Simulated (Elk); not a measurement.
# Which kernel shows the exciton? All-electron spectra of BeTe (F-43m), part 2 of 2

Aim: the absorption spectrum of BeTe (F-43m) from independent particles, RPA, two TDDFT kernels and the Bethe-Salpeter equation.

Elk 11.2.3 (patched build); PBE with a scissors shift, linear response and BSE, all-electron APW+lo. Known limits of the many-body steps: not at the basis limit; coarse k mesh; bindings not settled in the k mesh.

So far. Step 8 (Adiabatic LDA kernel): ε(0) = 7.87, tallest peak 34.1 at 5.75 eV. Step 10 (BSE): ε(0) = 9.00, tallest peak 34.3 at 4.45 eV; lowest state 3.835 eV.

The database entry behind the starting cell differs from later determinations by our own check (an axis about 1.5 % short against later determinations), so it need not match the best structure at ambient conditions.

**11. BSE, triplet (no exchange term)**

Level of this step: Bethe-Salpeter equation on PBE with a scissors shift, all-electron APW+lo (Elk).

elk.in

```
tasks
  185
  186
  187

xctype
  20

rgkmax
  8.5

gmaxvr
  18.0

lmaxapw
  10

lmaxo
  8

nxlo
  2

lorbcnd
  .true.

autolinengy
  .true.

tshift
  .false.

ngridk
  4 4 4

vkloff
  0.05 0.15 0.25

nempty
  10

swidth
  0.00551

scissor
  0.02120

gmaxrf
  2.5

wplot
  263 100 0
  0.0 0.4836

optcomp
  1 1
  2 2
  3 3

nvbse
  3

ncbse
  3

hxbse
  .false.

sppath
  './'

avec
  0.0000000000 5.2345413652 5.2345413652
  5.2345413652 0.0000000000 5.2345413652
  5.2345413652 5.2345413652 -0.0000000000

atoms
  2
  'Be.in'
  1
  0.0000000000 0.0000000000 0.0000000000
  'Te.in'
  1
  0.2500000000 0.2500000000 0.2500000000
```

Run with:

```sh
$ OMP_NUM_THREADS=4 elk > log
```

Numbers of over 12 decimals in the logs are rounded to 6 here.

The program printed:

```text
┌─────────────────────────────────┐
│ Elk code version 11.2.3 started │
└─────────────────────────────────┘

Info(readinput): the functional depends on the density's gradient
 muffin-tin radial points multiplied by    2.00000
 (not where nrmtscf is given)

┌────────────────────┐
│ Current task : 185 │
└────────────────────┘

Info(writehmlbse): setting up BSE Hamiltonian matrix
Info(hmldbse): 1 of 64 k-points
Info(hmldbse): 3 of 64 k-points
[... further progress lines ...]

Info(writehmlbse): BSE Hamiltonian matrix written to HMLBSE.OUT

┌────────────────────┐
│ Current task : 186 │
└────────────────────┘
Info(writeevbse): diagonalising the BSE Hamiltonian matrix

Info(writeevbse):
 BSE eigenvectors and eigenvalues written to EVBSE.OUT
 BSE eigenvalues written to EIGVAL_BSE.OUT

┌────────────────────┐
│ Current task : 187 │
└────────────────────┘

Info(dielectric_bse):
 dielectric tensor written to EPSILON_BSE_ij.OUT
 for components
  i = 1, j = 1
  i = 2, j = 2
  i = 3, j = 3

┌──────────────────┐
│ Elk code stopped │
└──────────────────┘
```

The job ended after 22 s (4 threads of Arm Neoverse V2, shared host; peak memory 0.15 GiB).

The lowest triplet lies at 3.793 eV; without spin-orbit coupling triplets are dark, so no spectrum is read.

**12. BSE, no direct term**

elk.in: that of step 11 with these lines changed.

```diff
@@ -65,3 +65,3 @@
 
-hxbse
+hdbse
   .false.
```

Run with:

```sh
$ OMP_NUM_THREADS=4 elk > log
```

The program printed:

```text
┌─────────────────────────────────┐
│ Elk code version 11.2.3 started │
└─────────────────────────────────┘

Info(readinput): the functional depends on the density's gradient
 muffin-tin radial points multiplied by    2.00000
 (not where nrmtscf is given)

┌────────────────────┐
│ Current task : 185 │
└────────────────────┘

Info(writehmlbse): setting up BSE Hamiltonian matrix
Info(hmlxbse): 1 of 64 k-points
Info(hmlxbse): 2 of 64 k-points
[... further progress lines ...]

Info(writehmlbse): BSE Hamiltonian matrix written to HMLBSE.OUT

┌────────────────────┐
│ Current task : 186 │
└────────────────────┘
Info(writeevbse): diagonalising the BSE Hamiltonian matrix

Info(writeevbse):
 BSE eigenvectors and eigenvalues written to EVBSE.OUT
 BSE eigenvalues written to EIGVAL_BSE.OUT

┌────────────────────┐
│ Current task : 187 │
└────────────────────┘

Info(dielectric_bse):
 dielectric tensor written to EPSILON_BSE_ij.OUT
 for components
  i = 1, j = 1
  i = 2, j = 2
  i = 3, j = 3

┌──────────────────┐
│ Elk code stopped │
└──────────────────┘
```

Elapsed: 8.6 s, on 4 threads; peak memory 0.14 GiB.

ε(0) = 7.45, tallest peak 32.5 at 5.85 eV; lowest state 4.192 eV.

**13. BSE, fewer transitions**

elk.in: that of step 12 with these lines changed.

```diff
@@ -60,9 +60,6 @@
 nvbse
-  3
+  2
 
 ncbse
-  3
-
-hdbse
-  .false.
+  2
```

Run with:

```sh
$ OMP_NUM_THREADS=4 elk > log
```

The program printed:

```text
┌─────────────────────────────────┐
│ Elk code version 11.2.3 started │
└─────────────────────────────────┘

Info(readinput): the functional depends on the density's gradient
 muffin-tin radial points multiplied by    2.00000
 (not where nrmtscf is given)

┌────────────────────┐
│ Current task : 185 │
└────────────────────┘

Info(writehmlbse): setting up BSE Hamiltonian matrix
Info(hmlxbse): 1 of 64 k-points
Info(hmlxbse): 3 of 64 k-points
[... further progress lines ...]

Info(writehmlbse): BSE Hamiltonian matrix written to HMLBSE.OUT

┌────────────────────┐
│ Current task : 186 │
└────────────────────┘
Info(writeevbse): diagonalising the BSE Hamiltonian matrix

Info(writeevbse):
 BSE eigenvectors and eigenvalues written to EVBSE.OUT
 BSE eigenvalues written to EIGVAL_BSE.OUT

┌────────────────────┐
│ Current task : 187 │
└────────────────────┘

Info(dielectric_bse):
 dielectric tensor written to EPSILON_BSE_ij.OUT
 for components
  i = 1, j = 1
  i = 2, j = 2
  i = 3, j = 3

┌──────────────────┐
│ Elk code stopped │
└──────────────────┘
```

The job ended after 20 s (4 threads; peak memory 0.14 GiB; 88 s of CPU time).

ε(0) = 7.93, tallest peak 33.5 at 4.45 eV; lowest state 3.839 eV.

**14. BSE, beyond Tamm-Dancoff**

elk.in: that of step 13 with these lines changed.

```diff
@@ -60,6 +60,9 @@
 nvbse
-  2
+  3
 
 ncbse
-  2
+  3
+
+bsefull
+  .true.
```

Run with:

```sh
$ OMP_NUM_THREADS=4 elk > log
```

The program printed:

```text
┌─────────────────────────────────┐
│ Elk code version 11.2.3 started │
└─────────────────────────────────┘

Info(readinput): the functional depends on the density's gradient
 muffin-tin radial points multiplied by    2.00000
 (not where nrmtscf is given)

┌────────────────────┐
│ Current task : 185 │
└────────────────────┘

Info(writehmlbse): setting up BSE Hamiltonian matrix
Info(hmlxbse): 1 of 64 k-points
Info(hmlxbse): 2 of 64 k-points
[... further progress lines ...]

Info(writehmlbse): BSE Hamiltonian matrix written to HMLBSE.OUT

┌────────────────────┐
│ Current task : 186 │
└────────────────────┘
Info(writeevbse): diagonalising the BSE Hamiltonian matrix

Info(writeevbse):
 BSE eigenvectors and eigenvalues written to EVBSE.OUT
 BSE eigenvalues written to EIGVAL_BSE.OUT

┌────────────────────┐
│ Current task : 187 │
└────────────────────┘

Info(dielectric_bse):
 dielectric tensor written to EPSILON_BSE_ij.OUT
 for components
  i = 1, j = 1
  i = 2, j = 2
  i = 3, j = 3

┌──────────────────┐
│ Elk code stopped │
└──────────────────┘
```

Wall time 50 s (4 threads); peak memory 0.17 GiB; 3.2 min of CPU time.

ε(0) = 9.02, tallest peak 34.5 at 4.45 eV; lowest state 3.834 eV.

**15. BSE, another G cutoff than the screening file's**

elk.in: that of step 14 with these lines changed.

```diff
@@ -48,3 +48,3 @@
 gmaxrf
-  2.5
+  3.5
 
@@ -64,5 +64,2 @@
   3
-
-bsefull
-  .true.
```

Run with:

```sh
$ OMP_NUM_THREADS=4 elk > log
```

The program printed:

```text
┌─────────────────────────────────┐
│ Elk code version 11.2.3 started │
└─────────────────────────────────┘

Info(readinput): the functional depends on the density's gradient
 muffin-tin radial points multiplied by    2.00000
 (not where nrmtscf is given)

┌────────────────────┐
│ Current task : 185 │
└────────────────────┘

Info(writehmlbse): setting up BSE Hamiltonian matrix
Info(hmlxbse): 1 of 64 k-points
Info(hmlxbse): 4 of 64 k-points
[... further progress lines ...]

Error(getcfgq): differing ng for q-point 1
 current : 181
 file    : 65
 in file EPSINV.OUT

Program received signal SIGSEGV: Segmentation fault - invalid memory reference.

Backtrace for this error:
```

Run time: 8.3 s. Hardware: 4 threads; peak memory 0.14 GiB.

The run stopped with an error after 8.3 s.

The program's words: Error(getcfgq): differing ng for q-point 1 in file EPSINV.OUT

The fault put into this input: another G cutoff than the screening file's.

**16. The spectra together**

All on the shifted 4×4×4 mesh, broadened by 0.15 eV. Times are wall times on 4 threads of Arm Neoverse V2, shared host, good to a factor of about two. BSE times leave out the screening step.

```tsv
level	ε(0)	tallest peak (eV)	height	lowest state (eV)	binding (eV)	time
independent particles	8.47	5.70	40.3	-	-	1.5 s
RPA with local fields	7.71	5.75	32.5	-	-	3.1 s
bootstrap kernel	8.43	5.65	30.8	-	-	3.1 s
adiabatic LDA kernel	7.87	5.75	34.1	-	-	4.4 s
BSE	9.00	4.45	34.3	3.835	0.342	29 s
BSE, triplet (no exchange term)	-	-	-	3.793	0.384	22 s
BSE, no direct term	7.45	5.85	32.5	4.192	-0.015	8.6 s
BSE, fewer transitions	7.93	4.45	33.5	3.839	0.338	20 s
BSE, beyond Tamm-Dancoff	9.02	4.45	34.5	3.834	0.343	50 s
```

**17. What came out**

- PBE gap: 1.86 eV
- TB09 gap: 2.54 eV (loop not fully converged; the shift rests on it)
- lowest exciton, BSE: 3.83 eV (not settled in the k mesh)
- kernel nearest to BSE: bootstrap kernel

Judged by the weight under ε₂ up to 1 eV above the direct gap, bootstrap kernel comes nearest to BSE (60 % of it); the others hold 43 % (independent particles), 38 % (adiabatic LDA kernel) and 37 % (RPA with local fields). BSE puts the lowest exciton at 3.83 eV, 0.34 eV under the least direct gap on this mesh; one mesh cell's Coulomb term is 0.38 eV, so the binding is not shown settled. Local fields lower ε(0) from 8.47 to 7.71. BSE gives 9.00 from its narrow window of bands, against 7.45 without the direct term. No kernel puts its tallest peak under the direct gap; smaller peaks under it are not judged by this test. The variant «triplet (no exchange term)» moves the lowest state by −0.042 eV. The variant «no direct term» moves the lowest state by +0.357 eV. The variant «fewer transitions» moves the lowest state by +0.004 eV. The variant «beyond Tamm-Dancoff» moves the lowest state by under 1 meV. The mesh is coarse, so peak shapes are jagged and only trends between levels carry over. The shifted mesh breaks the symmetry, so axes that should agree can differ.

[Paths, hosts, dates, memory and timing lines, banners, echoed tables and standing remarks are left out of the program output.]

[Logs are printed without paths, hosts, clocks, repeated set-up lines and the standing remarks that a program may print on its own settings, such as how far it seeks lower states.]

[Runs of the session that timed out or met a known fault of the program may be left out.]

[Hosts, paths, dates, database ids (printed as entryN), source tags and the programs' standing remarks are cut or masked in the printed files.]
